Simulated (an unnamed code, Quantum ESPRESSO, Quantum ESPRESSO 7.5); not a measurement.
# Charging Ta(100), 5 layers

Aim: potential against charge for Ta(100), 5 layers facing a metal electrode, and the capacitance that follows.

Method: plane-wave DFT, PBE, GBRV ultrasoft pseudopotentials (geometry by the unnamed code with PAW datasets; geometry under PBE), in Quantum ESPRESSO 7.5.

The experiments to compare with:

For Ta (clean (100) face), “Anisotropic work function of elemental crystals” (2019, arxiv:1902.07811) quotes earlier work: work function (clean (100) face) 4.1 eV.

### Step 1. Set-up

The cell holds 5 atoms: 5 Ta. Its edges and angles: a = 3.310 Å, b = 3.310 Å, c = 21.620 Å, α = 90.0°, β = 90.0°, γ = 90.0°. It derives from Ta. Vacuum lies along c.

### Step 2. Relaxation with the unnamed code

A relaxation in the unnamed code fixes the structure of this slab for the runs on it.

Contents of input.yaml:

```yaml
crystal:
  lattice:
    - [3.31, 0.0, 0.0]
    - [0.0, 3.31, 0.0]
    - [0.0, 0.0, 21.62]
  atoms:
    - { symbol: Ta, position: [0.0, 0.0, 0.3469010176] }
    - { symbol: Ta, position: [0.5, 0.5, 0.4234505088] }
    - { symbol: Ta, position: [0.0, 0.0, 0.5] }
    - { symbol: Ta, position: [0.5, 0.5, 0.5765494912] }
    - { symbol: Ta, position: [0.0, 0.0, 0.6530989824] }
kpoints:
  mp_grid: { grid: [8, 8, 1] }
hamiltonian:
  xc: pbe
scf:
  occupations: { method: fermi_dirac, width: 0.1 }
  convergence: { dr2_threshold: 1.0e-08 }
efield:
  axis: 3
  dipole_correction: true
  ramp_position: 0.97
  ramp_width: 0.04
relax:
  f_tol: 0.01
  constraints: [{ sites: [0, 1, 2] }]
output:
  write_potential: true
  write_density: true
  volumetric_format: npy
```

On the command line:

```bash
$ dft run input.yaml --threads 4 --pin off --max-ram 8192MiB --backend cpu --events-out ev --progress --plain --runs-dir out
```

Numbers of over 12 decimals in the logs are rounded to 6 here.

The log of the run:

```text
Engine: dft, aarch64-unknown-linux-gnu
Pseudopotentials: kind: paw
Pseudopotential: Ta, paw, valence charge 13, recommended cutoff 420 eV (normal), Ta.paw
Functional definition: PBE
  parameter kappa = 0.804
  parameter beta = 0.066725
  exchange = pbe_x(kappa = kappa, mu = beta*pi^2/3)
  correlation = pbe_c(beta = beta)
Crystal: 5 atoms, lattice volume = 236.871 Å³
Basis set: ecut = 420 eV, 4689 PW (Γ), exchange–correlation on 48×48×300 points (8 copies of the dense FFT grid, shifted against one another)
Bands: 39, of which v1, the nominal top of the filled ones, is band 33 counted from 1 (32 counted from 0)
Symmetry: 8 space group operations
k-points: 15 of 64
Non-local potential: Ta, projectors of the file, l = 0: 3, l = 1: 2, l = 2: 2, l = 3: 1
PAW form: soft (Blöchl's): semilocal exchange-correlation on the pseudo side does not see the compensation charge
PAW one-centre angular grid: Ta, 590 points (default); XC on 64 Gauss nodes
Initial density: superposition of atomic densities (neutral atoms: chi_scale 0, normalization atom), corrected by the library's trained network
Initial wavefunctions: pseudopotential atomic-orbital guess
Functional: x = pbe(κ = 0.804, μ = 0.219515), c = pbe(β = 0.066725)
SCF iter   1: F=—  HF=-49657.655139 eV  |F-HF|=—  |Δ(HF+E_count)|=         —  Δρ=8.22e-3  dr2=2.08e0  ethr=1.77e-3  p=-0.002 e·Å  D=-1.70e-3 V/Å  ΔV_dip=0.04 eV  dr2_dipole=2.52e-3  V_vac-E_F(+/−)=4.09/4.05 eV  ⟨swp⟩=8.3  Hψ=2843  notcnv=0
efield: sawtooth ramp at fractional position 0.9700 (set: `efield.ramp_position`, or a place that a band, a saddle search or an elastic batch's reference lends), width 0.0400; the density the first Hamiltonian is built on has a dipole p = -0.002 e·Å; the dipole correction subtracts the counter field D = -1.70e-3 V/Å, which shifts the + side's vacuum level by +0.04 eV against the − side's; the planar-averaged density in the ramp window peaks in size at 7.2e-5 e/Å³
preconditioner: auto → LDOS  [metal: Δε(μ)=0.031 eV  Ē_g=3.324 eV  σ=0.100 eV  W_gap=0.08  n_scr=42 (ndim 8)  ℏωp=12.1 eV  f_vac=0.511  D(μ)=5.72/eV (n_scr^D=42)  β→1.0]
SCF iter   2: F=—  HF=-49657.579618 eV  |F-HF|=—  |Δ(HF+E_count)|=   7.55e-2  Δρ=3.54e-3  dr2=3.09e-1  ethr=1.77e-3  p=-0.000 e·Å  D=-4.54e-5 V/Å  ΔV_dip=0.00 eV  dr2_dipole=1.82e-5  V_vac-E_F(+/−)=3.89/3.89 eV  ⟨swp⟩=3.0  Hψ=820  notcnv=0
SCF iter   3: F=—  HF=-49657.571227 eV  |F-HF|=—  |Δ(HF+E_count)|=   8.39e-3  Δρ=6.68e-4  dr2=4.18e-3  ethr=4.76e-4  p=-0.000 e·Å  D=-1.47e-4 V/Å  ΔV_dip=0.00 eV  dr2_dipole=3.69e-5  V_vac-E_F(+/−)=3.94/3.94 eV  ⟨swp⟩=1.6  Hψ=612  notcnv=0
SCF iter   4: F=—  HF=-49657.571835 eV  |F-HF|=—  |Δ(HF+E_count)|=   6.08e-4  Δρ=2.29e-4  dr2=2.46e-4  ethr=6.43e-6  p=-0.000 e·Å  D=-5.95e-6 V/Å  ΔV_dip=0.00 eV  dr2_dipole=1.08e-8  V_vac-E_F(+/−)=3.94/3.94 eV  ⟨swp⟩=2.2  Hψ=769  notcnv=0
SCF iter   5: F=—  HF=-49657.571886 eV  |F-HF|=—  |Δ(HF+E_count)|=   5.04e-5  Δρ=6.89e-5  dr2=4.10e-5  ethr=3.78e-7  p=0.000 e·Å  D=5.31e-6 V/Å  ΔV_dip=-0.00 eV  dr2_dipole=6.05e-8  V_vac-E_F(+/−)=3.95/3.95 eV  ⟨swp⟩=2.6  Hψ=892  notcnv=0
SCF iter   6: F=—  HF=-49657.571887 eV  |F-HF|=—  |Δ(HF+E_count)|=   1.18e-6  Δρ=1.59e-5  dr2=3.21e-6  ethr=6.31e-8  p=0.000 e·Å  D=9.29e-6 V/Å  ΔV_dip=-0.00 eV  dr2_dipole=3.66e-8  V_vac-E_F(+/−)=3.96/3.96 eV  ⟨swp⟩=2.1  Hψ=764  notcnv=0
SCF iter   7: F=—  HF=-49657.571965 eV  |F-HF|=—  |Δ(HF+E_count)|=   7.80e-5  Δρ=4.59e-6  dr2=1.97e-7  ethr=4.94e-9  p=0.000 e·Å  D=4.62e-6 V/Å  ΔV_dip=-0.00 eV  dr2_dipole=7.42e-9  V_vac-E_F(+/−)=3.96/3.96 eV  ⟨swp⟩=2.2  Hψ=778  notcnv=0
SCF iter   8: F=—  HF=-49657.571965 eV  |F-HF|=—  |Δ(HF+E_count)|=   2.90e-8  Δρ=1.98e-6  dr2=3.53e-8  ethr=3.04e-10  p=0.000 e·Å  D=7.92e-6 V/Å  ΔV_dip=-0.00 eV  dr2_dipole=2.97e-9  V_vac-E_F(+/−)=3.96/3.96 eV  ⟨swp⟩=2.2  Hψ=859  notcnv=0
SCF iter   9: F=-49657.571965 eV  HF=-49657.571965 eV  |F-HF|=1.05e-9  |Δ(HF+E_count)|=  6.11e-10  Δρ=5.79e-7  dr2=4.15e-9  ethr=1.54e-11  p=0.000 e·Å  D=6.15e-6 V/Å  ΔV_dip=-0.00 eV  dr2_dipole=2.46e-10  V_vac-E_F(+/−)=3.96/3.96 eV  ⟨swp⟩=10.7  Hψ=4320  notcnv=0
SCF 1 converged in 9 iterations: F = -49657.571965 eV  dr2 = 4.15e-9
  greatest PAW one-centre occupation: 0.999 electrons in one spin orbital (limit 2), on the Ta atom at site 1 (counted from 0), in its partial waves of l = 0
relax step   1: F+E_penalty+E_count = -49657.57196480 eV  Δ(F+E_penalty+E_count) = +0.000e0 eV  max|allowed force component| = 1.409e0 eV/Å  Δτ_max = 0.0000 Å  (9 SCF iters, accepted)
Initial density: handed on by an earlier stage of this run
Initial wavefunctions: those handed on with the density
SCF iter   1: F=—  HF=-49657.926531 eV  |F-HF|=—  |Δ(HF+E_count)|=         —  Δρ=1.66e-2  dr2=5.70e0  ethr=3.10e-3  p=0.000 e·Å  D=6.14e-6 V/Å  ΔV_dip=-0.00 eV  dr2_dipole=1.29e0  V_vac-E_F(+/−)=4.07/4.07 eV  ⟨swp⟩=7.3  Hψ=1734  notcnv=0
efield: sawtooth ramp at fractional position 0.9700 (set: `efield.ramp_position`, or a place that a band, a saddle search or an elastic batch's reference lends), width 0.0400; the density the first Hamiltonian is built on has a dipole p = 0.000 e·Å; the dipole correction subtracts the counter field D = 6.14e-6 V/Å, which shifts the + side's vacuum level by -0.00 eV against the − side's; the planar-averaged density in the ramp window peaks in size at 6.2e-6 e/Å³
preconditioner: auto → LDOS  [metal: Δε(μ)=0.094 eV  Ē_g=3.410 eV  σ=0.100 eV  W_gap=0.23  n_scr=42 (ndim 8)  ℏωp=12.1 eV  f_vac=0.517  D(μ)=4.54/eV (n_scr^D=12)  β→1.0]
SCF iter   2: F=—  HF=-49657.684555 eV  |F-HF|=—  |Δ(HF+E_count)|=   2.42e-1  Δρ=9.10e-3  dr2=1.00e0  ethr=3.10e-3  p=0.013 e·Å  D=1.00e-2 V/Å  ΔV_dip=-0.22 eV  dr2_dipole=2.48e-3  V_vac-E_F(+/−)=3.77/3.99 eV  ⟨swp⟩=3.4  Hψ=1042  notcnv=0
SCF iter   3: F=—  HF=-49657.611617 eV  |F-HF|=—  |Δ(HF+E_count)|=   7.29e-2  Δρ=2.49e-3  dr2=1.23e-1  ethr=1.54e-3  p=0.012 e·Å  D=8.83e-3 V/Å  ΔV_dip=-0.19 eV  dr2_dipole=2.55e-2  V_vac-E_F(+/−)=3.79/3.99 eV  ⟨swp⟩=2.9  Hψ=872  notcnv=0
SCF iter   4: F=—  HF=-49657.603624 eV  |F-HF|=—  |Δ(HF+E_count)|=   7.99e-3  Δρ=3.93e-4  dr2=2.34e-3  ethr=1.89e-4  p=0.014 e·Å  D=1.04e-2 V/Å  ΔV_dip=-0.23 eV  dr2_dipole=6.55e-5  V_vac-E_F(+/−)=3.74/3.97 eV  ⟨swp⟩=2.0  Hψ=759  notcnv=0
SCF iter   5: F=—  HF=-49657.603107 eV  |F-HF|=—  |Δ(HF+E_count)|=   5.17e-4  Δρ=1.37e-4  dr2=1.56e-4  ethr=3.60e-6  p=0.016 e·Å  D=1.19e-2 V/Å  ΔV_dip=-0.26 eV  dr2_dipole=1.88e-6  V_vac-E_F(+/−)=3.70/3.96 eV  ⟨swp⟩=2.2  Hψ=844  notcnv=0
[...]
SCF iter   5: F=—  HF=-49657.722100 eV  |F-HF|=—  |Δ(HF+E_count)|=   2.38e-4  Δρ=1.23e-4  dr2=1.71e-4  ethr=1.71e-6  p=0.014 e·Å  D=1.10e-2 V/Å  ΔV_dip=-0.24 eV  dr2_dipole=9.68e-6  V_vac-E_F(+/−)=3.73/3.97 eV  ⟨swp⟩=2.9  Hψ=929  notcnv=0
SCF iter   6: F=—  HF=-49657.722084 eV  |F-HF|=—  |Δ(HF+E_count)|=   1.59e-5  Δρ=3.36e-5  dr2=1.62e-5  ethr=2.63e-7  p=0.013 e·Å  D=1.02e-2 V/Å  ΔV_dip=-0.22 eV  dr2_dipole=1.05e-5  V_vac-E_F(+/−)=3.75/3.97 eV  ⟨swp⟩=2.0  Hψ=743  notcnv=0
SCF iter   7: F=—  HF=-49657.722080 eV  |F-HF|=—  |Δ(HF+E_count)|=   3.46e-6  Δρ=1.27e-5  dr2=1.50e-6  ethr=2.49e-8  p=0.013 e·Å  D=9.65e-3 V/Å  ΔV_dip=-0.21 eV  dr2_dipole=4.45e-7  V_vac-E_F(+/−)=3.76/3.97 eV  ⟨swp⟩=2.2  Hψ=849  notcnv=0
SCF iter   8: F=—  HF=-49657.722155 eV  |F-HF|=—  |Δ(HF+E_count)|=   7.48e-5  Δρ=4.59e-6  dr2=1.44e-7  ethr=2.30e-9  p=0.012 e·Å  D=9.54e-3 V/Å  ΔV_dip=-0.21 eV  dr2_dipole=1.48e-8  V_vac-E_F(+/−)=3.76/3.97 eV  ⟨swp⟩=2.2  Hψ=891  notcnv=0
SCF iter   9: F=—  HF=-49657.722155 eV  |F-HF|=—  |Δ(HF+E_count)|=   5.15e-8  Δρ=1.41e-6  dr2=2.96e-8  ethr=2.22e-10  p=0.012 e·Å  D=9.51e-3 V/Å  ΔV_dip=-0.21 eV  dr2_dipole=4.87e-9  V_vac-E_F(+/−)=3.76/3.97 eV  ⟨swp⟩=2.2  Hψ=891  notcnv=0
SCF iter  10: F=-49657.722155 eV  HF=-49657.722155 eV  |F-HF|=5.70e-9  |Δ(HF+E_count)|=  1.75e-10  Δρ=6.68e-7  dr2=4.45e-9  ethr=1.54e-11  p=0.012 e·Å  D=9.50e-3 V/Å  ΔV_dip=-0.21 eV  dr2_dipole=1.68e-9  V_vac-E_F(+/−)=3.76/3.97 eV  ⟨swp⟩=10.5  Hψ=4214  notcnv=0
SCF 3 converged in 10 iterations: F = -49657.722155 eV  dr2 = 4.45e-9
relax step   3: F+E_penalty+E_count = -49657.72215506 eV  Δ(F+E_penalty+E_count) = -1.190e-1 eV  max|allowed force component| = 2.403e-1 eV/Å  Δτ_max = 0.1546 Å  (10 SCF iters, accepted)
[...]
relax step   4: F+E_penalty+E_count = -49657.72514295 eV  Δ(F+E_penalty+E_count) = -2.988e-3 eV  max|allowed force component| = 6.166e-2 eV/Å  Δτ_max = 0.0381 Å  (9 SCF iters, accepted)
SCF iter   1: F=—  HF=-49657.726165 eV  |F-HF|=—  |Δ(HF+E_count)|=         —  Δρ=8.84e-4  dr2=1.35e-2  ethr=3.43e-4  p=0.012 e·Å  D=9.14e-3 V/Å  ΔV_dip=-0.20 eV  dr2_dipole=1.48e-3  V_vac-E_F(+/−)=3.77/3.97 eV  ⟨swp⟩=1.9  Hψ=890  notcnv=0
efield: sawtooth ramp at fractional position 0.9700 (set: `efield.ramp_position`, or a place that a band, a saddle search or an elastic batch's reference lends), width 0.0400; the density the first Hamiltonian is built on has a dipole p = 0.012 e·Å; the dipole correction subtracts the counter field D = 9.14e-3 V/Å, which shifts the + side's vacuum level by -0.20 eV against the − side's; the planar-averaged density in the ramp window peaks in size at 5.8e-6 e/Å³
preconditioner: auto → LDOS  [metal: Δε(μ)=0.037 eV  Ē_g=3.350 eV  σ=0.100 eV  W_gap=0.09  n_scr=42 (ndim 8)  ℏωp=12.1 eV  f_vac=0.516  D(μ)=5.55/eV (n_scr^D=34)  β→1.0]
SCF iter   2: F=—  HF=-49657.725778 eV  |F-HF|=—  |Δ(HF+E_count)|=   3.88e-4  Δρ=4.95e-4  dr2=4.45e-3  ethr=2.08e-5  p=0.013 e·Å  D=1.02e-2 V/Å  ΔV_dip=-0.22 eV  dr2_dipole=7.15e-4  V_vac-E_F(+/−)=3.75/3.97 eV  ⟨swp⟩=1.9  Hψ=785  notcnv=0
SCF iter   3: F=—  HF=-49657.725560 eV  |F-HF|=—  |Δ(HF+E_count)|=   2.17e-4  Δρ=1.25e-4  dr2=2.06e-4  ethr=6.85e-6  p=0.013 e·Å  D=9.56e-3 V/Å  ΔV_dip=-0.21 eV  dr2_dipole=2.25e-5  V_vac-E_F(+/−)=3.76/3.97 eV  ⟨swp⟩=2.0  Hψ=717  notcnv=0
SCF iter   4: F=—  HF=-49657.725546 eV  |F-HF|=—  |Δ(HF+E_count)|=   1.47e-5  Δρ=2.95e-5  dr2=7.58e-6  ethr=3.17e-7  p=0.013 e·Å  D=9.56e-3 V/Å  ΔV_dip=-0.21 eV  dr2_dipole=1.55e-6  V_vac-E_F(+/−)=3.76/3.97 eV  ⟨swp⟩=2.3  Hψ=818  notcnv=0
SCF iter   5: F=—  HF=-49657.725627 eV  |F-HF|=—  |Δ(HF+E_count)|=   8.12e-5  Δρ=7.58e-6  dr2=4.47e-7  ethr=1.17e-8  p=0.012 e·Å  D=9.52e-3 V/Å  ΔV_dip=-0.21 eV  dr2_dipole=6.89e-8  V_vac-E_F(+/−)=3.76/3.97 eV  ⟨swp⟩=2.9  Hψ=975  notcnv=0
SCF iter   6: F=—  HF=-49657.725627 eV  |F-HF|=—  |Δ(HF+E_count)|=   1.29e-7  Δρ=2.22e-6  dr2=4.40e-8  ethr=6.87e-10  p=0.012 e·Å  D=9.49e-3 V/Å  ΔV_dip=-0.21 eV  dr2_dipole=2.40e-8  V_vac-E_F(+/−)=3.76/3.97 eV  ⟨swp⟩=2.1  Hψ=834  notcnv=0
SCF iter   7: F=-49657.725627 eV  HF=-49657.725627 eV  |F-HF|=1.03e-8  |Δ(HF+E_count)|=   6.00e-9  Δρ=7.53e-7  dr2=8.99e-9  ethr=1.54e-11  p=0.012 e·Å  D=9.47e-3 V/Å  ΔV_dip=-0.20 eV  dr2_dipole=2.43e-9  V_vac-E_F(+/−)=3.76/3.97 eV  ⟨swp⟩=11.2  Hψ=4416  notcnv=0
SCF 5 converged in 7 iterations: F = -49657.725627 eV  dr2 = 8.99e-9
relax step   5: F+E_penalty+E_count = -49657.72562704 eV  Δ(F+E_penalty+E_count) = -4.841e-4 eV  max|allowed force component| = 7.251e-3 eV/Å  Δτ_max = 0.0135 Å  (7 SCF iters, accepted)
NSCF: frozen V_eff on 15 k-points
the band table was solved once a step of the walk had ended and its energy, with any forces and stress, was formed, with the checks that follow a solve (2727 applications of the Hamiltonian). They found nothing against the state; the energy, forces and stress were not computed again (output.eigenvalues in the input reference)
WARN: The output density's exchange-correlation potential varies sharply where the density is thin. Do not read a vacuum level from v_tot or v_xc, or from such a field of the output density. On a cell that repeats whose density bears no net charge and no dipole along the vacuum's axis use v_es (v_loc + v_h of the components); under efield.dipole_correction with no amplitude use v_es + v_field, which holds any externa [...]
SCF converged after 7 iterations
Free energy (F): -49657.725627 eV
Harris-Foulkes:  -49657.725627 eV  (|F-HF|=1.03e-8)
Internal energy: -49657.545167 eV  (E = F + TS)
E sigma→0 (E₀):  -49657.635397 eV
Entropy (-TS):   -0.180460 eV (-36.092 meV/atom)
Fermi energy:    4.979606 eV
Dipole field:    D = 0.009407 V/Å  (p = 0.012314 e·Å, saw-weighted, corrected)
Work function:   Φ+ = 3.7629 eV   Φ− = 3.9663 eV
Levels:          The Fermi level and band energies are counted from a zero that moves with the ramp; work functions are not
--- Per-component energies (eV) ---
  E_band       = -1427.855835
  E_kinetic    = 1820.233296
  E_local      = -52144.122273  (includes V_loc(G=0)·N_el)
  E_nonlocal   = 74.100325
  E_hartree    = 25198.825839
  E_xc         = -1086.589370
  E_vxc        = -1012.566682  (∫ρ·V_xc dr)
  E_paw        = -41982.067663  (= ΣΔE_a)
  E_vpaw       = -563.056236  (= ΣTr[D̂ρ^β])
  E_aug_tail   = 0.000745  (compensation charges beyond the density's cutoff)
  E_efield     = 0.000058  (sawtooth field / dipole correction)
  E_vefield    = -0.115128  (∫n·V_field dr)
  E_ewald      = 18462.073876
  E_smearing   = -0.180460  (= −TS)
  E_closure    = -0.000000  (closes the sum)
  Σ components = -49657.725627   (vs F -49657.725627, Δ=0.00e0)
--- Forces (eV/Å), atoms counted from 1 ---
  atom   1  Ta    -0.00000000     0.00000000     1.40250408
  atom   2  Ta     0.00000000     0.00000000    -1.50052724
  atom   3  Ta     0.00000000     0.00000000     0.09917922
  atom   4  Ta     0.00000000     0.00000000     0.00611874
  atom   5  Ta     0.00000000     0.00000000    -0.00725109
  max |Σ_I F_I| component: 2.37e-5 eV/Å
--- Band table (eV; the first three rows and the last of 15) ---
  k-point 0: bands = [... 29 lower, 5.0120, 5.4295, 5.4295, 5.5251, 5.6450, 5.6450, 6.0719, 6.0822, ... 2 higher]
  k-point 1: bands = [... 29 lower, 4.8536, 4.9188, 5.0448, 5.2728, 5.6044, 5.7314, 5.7344, 6.0711, ... 2 higher]
  k-point 2: bands = [... 29 lower, 4.2841, 4.3552, 4.7277, 5.0156, 5.3628, 5.4061, 6.1876, 6.5311, ... 2 higher]
  k-point 14: bands = [... 29 lower, 3.8230, 3.8230, 4.8805, 4.8805, 6.9448, 6.9448, 7.3558, 7.3558, ... 2 higher]
--- Relaxed structure (5 steps of the walk, 5 accepted, 0 SCFs on fresh bases) ---
  F+E_penalty+E_count = -49657.72562704 eV   max|allowed force component| = 7.251e-3 eV/Å
  atoms:
    - { symbol: Ta, position: [0.0, 0.0, 0.3469010176] }
    - { symbol: Ta, position: [0.5, 0.5, 0.4234505088] }
    - { symbol: Ta, position: [0.0, 0.0, 0.5] }
    - { symbol: Ta, position: [0.5, 0.5, 0.578306] }
    - { symbol: Ta, position: [0, 0.0, 0.644932] }
```

It took 13 s on 4 threads of Arm Neoverse V2, shared host; peak memory 0.54 GiB; 48 s of CPU time.

The steps of the relaxation:

```
step  energy less that of the first step (eV)  largest force component (eV/Å)
   1                                   0.0000                          1.4087
   2                                  -0.0312                          1.8218
   3                                  -0.1502                          0.2403
   4                                  -0.1532                          0.0617
   5                                  -0.1537                          0.0073
```

Forces are held to the 8 operations that the run works with; a distortion that breaks them can't arise in this run.

The atoms that moved most (Å):

```
atom     dx     dy      dz  length
 Ta5  0.000  0.000  -0.177   0.177
 Ta4  0.000  0.000   0.038   0.038
```

The relaxed structure:

```xyz
5
Lattice="3.3100 0.0000 0.0000 0.0000 3.3100 0.0000 0.0000 0.0000 21.6200" Properties=species:S:1:pos:R:3
Ta    0.0000    0.0000    7.5000
Ta    1.6550    1.6550    9.1550
Ta    0.0000    0.0000   10.8100
Ta    1.6550    1.6550   12.5030
Ta    0.0000    0.0000   13.9434
```

The relaxation lowers the energy by 31 meV an atom. Held were the atoms numbered 1, 2 and 3; the forces quoted are those on the free ones.

Read from the output:

| Quantity | Value |
| --- | --- |
| free energy | -49657.7256 eV |
| energy at zero smearing | -49657.6354 eV |
| smearing term TS | 0.1805 eV |
| Fermi energy | 4.980 eV |
| symmetry operations | 8 |
| work function of the upper face | 3.763 eV |
| work function of the lower face | 3.966 eV |
| dipole along the normal | 0.01231 e·Å |

(Continued in part 2 of 7.)

[Logs are printed without paths, hosts, clocks, repeated set-up lines and the standing remarks that a program may print on its own settings, such as how far it seeks lower states.]

[Hosts, paths, dates, database ids (printed as entryN), source tags and the programs' standing remarks are cut or masked in the printed files.]

[Maps of the electrostatic potential energy from the unnamed code leave out the sawtooth potential of an applied field or a dipole correction, so their vacuum need not be flat; planar profiles and work functions include it.]
